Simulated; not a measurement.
# One crystal, many levels of theory: In2Se3 (layers cut from the bulk crystal), part 2 of 2

Aim: the gap of In2Se3 (layers cut from the bulk crystal) at several levels of theory on one structure, with the time that each takes.

Density functionals, hybrids and G0W0, plane waves, PAW. Known limits of the many-body steps: finite bands, screening cutoff and k mesh; no spin-orbit coupling in G0W0; d shells not analysed; screening cutoff under 40 eV in some runs; crude mesh.

So far. Step 4 (r2SCAN on the 6×6×1 mesh): Over mesh and listed points the gap is 0.756 eV, from k = (0.150, 0.000, 0.000) to k = (0.500, 0.000, 0.000). The least direct gap found is 0.993 eV, at k = (0.500, 0.000, 0.000). On the 6×6×1 mesh alone the same run gives 0.761 eV, so that mesh misses an edge of r2SCAN: 0.761 − 0.756 = +0.005 eV. r2SCAN against PBE: 0.756 − 0.463 = +0.293 eV. The runs also differ in plane-wave cutoff (420 eV and 500 eV), so how much of this comes from the functional alone is not known.

**6. G0W0@PBE, 6×6×1 mesh, 798 empty bands, screening to 80 eV**

G0W0 replaces the xc potential by a self-energy built once from the orbitals of the start. Levels are corrected in the window of bands that the input names, at points of the mesh.

This step: G0W0 on PBE, plane waves, PAW.

Contents of input.yaml:

```yaml
crystal:
  lattice:
    - [3.964323945, 0.0008273117, 0.0]
    - [-1.9830464137, 3.4329536581, 0.0]
    - [0.0, 0.0, 36.1]
  atoms:
    - { symbol: Se, position: [0.3359206535, 0.6692659313, 0.4108861016] }
    - { symbol: In, position: [0.669242487, 0.335924984, 0.4484169093] }
    - { symbol: Se, position: [0.002670878, 0.002662688, 0.5] }
    - { symbol: In, position: [0.336099269, 0.669400392, 0.5515830907] }
    - { symbol: Se, position: [0.6694211025, 0.3360594447, 0.5891138984] }
  periodic: [true, true, false]
kpoints:
  mp_grid: { grid: [6, 6, 1] }
hamiltonian:
  xc: pbe
scf:
  occupations: { method: fixed }
  convergence: { dr2_threshold: 1.0e-10 }
gw:
  n_empty_bands: 798
  ecut_chi: 80.0
  qp_bands: [v2, c2]
  qp_kpoints: band_edges
  screening: { model: contour_deformation }
```

Command:

```console
$ dft run input.yaml --threads 3 --pin off --max-ram 92160MiB --backend cuda --events-out ev --progress --plain --runs-dir out --devices 1 --max-vram 13GiB  # rebuilt from the run's record
```

Numbers of over 12 decimals in the logs are rounded to 6 here.

The program printed:

```text
GPUs: using 1 of 1 available (devices: 1).
[...]
GPU FFT provider: cuFFT
GPU libraries: cuBLAS 13.8.2, cuFFT 12.4.0, cuSOLVER 12.3.4
Crystal: 5 atoms, lattice volume = 491.356 Å³
Basis set: ecut = 420 eV, 9721 PW (Γ)
Bands: 45, of which v1, the nominal top of the filled ones, is band 37 counted from 1 (36 counted from 0)
Symmetry: 2 space group operations
[...]
k-points: 20 of 36
[...]
1    39     -3.3724   -10.3144    -3.6278   -14.2886  0.7053    -3.0107    -3.0261  root
[...]
19    36     -6.4663   -17.3700     1.9996   -14.9348  0.6724    -6.9398    -6.9019  root
    19    37     -6.3777   -17.7532     1.8370   -15.4983  0.6824    -6.8262    -6.7956  root
    19    38     -5.6890   -10.5577    -2.5302   -13.2553  0.7112    -5.5190    -5.5216  root
    19    39     -3.3601    -9.7522    -3.7867   -13.8884  0.7034    -2.9926    -3.0106  root
[key lines of the parts left out:]
SCF converged after 10 iterations
Free energy (F): -27605.296869 eV
Fermi energy:    -6.157001 eV
```

Run time: 4.3 min. Hardware: 1 × NVIDIA H100 80GB HBM3 (shared by 6 runs) with 3 threads of AMD EPYC 7R13 (Zen 3), shared host; peak memory 6.3 GiB.

Numbers from this step:

```yaml
bands_summed: 835
plane_waves_in_the_screening_matrix: 767
g0w0_gap_over_the_corrected_points: 1.038 eV
k_of_the_valence_top: 0, 0.1667, 0
k_of_the_conduction_bottom: -0.5, 0, 0
starting_gap_on_the_mesh: 0.4677 eV
z_at_the_valence_top: 0.6862
z_at_the_conduction_bottom: 0.7112
least_direct_g0w0_gap_over_the_corrected_points: 1.274 eV
```

Over all 20 irreducible mesh points the G0W0 gap is 1.038 eV, from k = (0.000, 0.167, 0.000) to k = (-0.500, 0.000, 0.000). The PBE gap of this run on the mesh is 0.468 eV. The two states that bound the G0W0 gap lie that far apart at the start, so the correction of the gap is 1.038 − 0.468 = +0.570 eV.

**7. All levels together**

Each gap is the least one over the points named; times are wall times on shared hosts, not benchmarks. A G0W0 time includes the run's own self-consistent start. Runs with listed points see these and the mesh alone, so an edge that moves elsewhere is missed. Rows marked * are further runs, not shown as steps, whose inputs differ from the G0W0 step on the same start in the columns given; solver thresholds can differ too. Rows marked ? have an edge level that the program doubts. Symmetry makes (0.500, 0.000, 0.000) and (-0.500, 0.000, 0.000) one point.

```
     level   mesh       files, cutoff  bands summed, screening                          points  gap (eV)            valence top       conduction bottom  least direct gap (eV)     time
       PBE  6×6×1  soft_2 PAW, 420 eV                        -                   mesh and path     0.463  (0.150, 0.000, 0.000)   (0.500, 0.000, 0.000)                  0.689     14 s
   PBE+SOC  6×6×1  soft_2 PAW, 420 eV                        -                   mesh and path     0.382                      Γ   (0.500, 0.000, 0.000)                  0.609     19 s
    r2SCAN  6×6×1  soft_2 PAW, 500 eV                        -          mesh and listed points     0.756  (0.150, 0.000, 0.000)   (0.500, 0.000, 0.000)                  0.993     16 s
     HSE06  6×6×1  soft_2 PAW, 420 eV                        -          mesh and listed points     1.058  (0.150, 0.000, 0.000)   (0.500, 0.000, 0.000)                  1.310     88 s
G0W0@PBE*?  6×6×1  soft_2 PAW, 420 eV               168, 24 eV  all 20 irreducible mesh points     1.055  (0.000, 0.167, 0.000)  (-0.500, 0.000, 0.000)                  1.316     42 s
 G0W0@PBE*  6×6×1  soft_2 PAW, 420 eV               408, 48 eV  all 20 irreducible mesh points     1.011  (0.000, 0.167, 0.000)  (-0.500, 0.000, 0.000)                  1.256    2 min
  G0W0@PBE  6×6×1  soft_2 PAW, 420 eV               835, 80 eV  all 20 irreducible mesh points     1.038  (0.000, 0.167, 0.000)  (-0.500, 0.000, 0.000)                  1.274  4.3 min
 G0W0@PBE*  3×3×1  soft_2 PAW, 420 eV               408, 48 eV   all 5 irreducible mesh points     1.523                      Γ   (0.333, 0.000, 0.000)                  1.560     19 s
```

**8. Summary of results**

```yaml
pbe_over_mesh_and_path: 0.463 eV
pbe_soc_over_mesh_and_path: 0.382 eV
r2scan_over_mesh_and_listed_points: 0.756 eV
hse06_over_mesh_and_listed_points: 1.058 eV
g0w0_pbe_835_bands_6x6x1_over_all_20_irreducible_mesh_points: 1.038 eV
known_limits: finite bands, screening cutoff and k mesh; no spin-orbit coupling in G0W0; d shells not analysed; screening cutoff under 40 eV in some runs; crude mesh
```

What this shows: The rows run from 0.382 eV (PBE+SOC) to 1.523 eV (G0W0@PBE (408 bands, 3×3×1)). They differ in mesh, plane-wave cutoff, bands and screening cutoff of G0W0 and the points over which the gap was sought as well as in level, so only pairs that share these are like for like. HSE06 against PBE: 1.058 − 0.463 = +0.595 eV, with the same mesh, files and cutoff, and both edges at the same k points. G0W0@PBE (835 bands, 6×6×1) moves the gap of its own start on the mesh by 1.038 − 0.468 = +0.570 eV, between the same two levels. Over mesh and path, PBE puts the valence top at k = (0.150, 0.000, 0.000), where no G0W0 correction was computed. The G0W0 gap over the whole zone is therefore not known from this run; at its settings it can only be equal to or under the 1.038 eV found, and no correction is carried over from another point. For the start itself the gap is 0.463 eV over mesh and path and 0.468 eV on the mesh of the G0W0 run. What spin-orbit coupling does to the G0W0 levels was not computed, so no sum with the G0W0 gap is formed. For G0W0@PBE: from 168 bands and 24 eV to 835 bands and 80 eV the gap moves by 1.038 − 1.055 = −0.017 eV (rung by rung 1.055, 1.011, 1.038 eV); bands and screening cutoff rise together, so their parts are not told apart. An edge row is in doubt in the run with 168 bands, so no limit is drawn and it is not known. With the 3×3×1 mesh in place of the 6×6×1 mesh and all else as in the G0W0@PBE row with 408 bands, the gap differs by 1.523 − 1.011 = +0.512 eV, and that of the start by 1.119 − 0.468 = +0.651 eV; an edge lies at another k point, so this need not be the shift of one pair of states. The G0W0 runs are scalar-relativistic. One-shot GW is known to converge slowly in bands for compounds with shallow d shells. The cell holds In; the filling of the d shell and its place against the gap were not analysed here. G0W0 is shown with one set of atomic data (soft_2 PAW), so the error from the files is not known here. A screening cutoff under 40 eV is crude: G0W0@PBE with 168 bands at 24 eV. The 3×3×1 mesh is crude for this cell: the images of its supercell lie only 12 Å apart.

[Paths, hosts, dates, memory and timing lines, banners, echoed tables and standing remarks are left out of the program output.]

[Logs are printed without paths, hosts, clocks, repeated set-up lines and the standing remarks that a program may print on its own settings, such as how far it seeks lower states.]

[Runs of the session that timed out or met a known fault of the program may be left out.]

[Cells called generated may have been cut or substituted from an entry of the Crystallography Open Database or the Materials Project.]

[Hosts, paths, dates, database ids (printed as entryN), source tags and the programs' standing remarks are cut or masked in the printed files.]
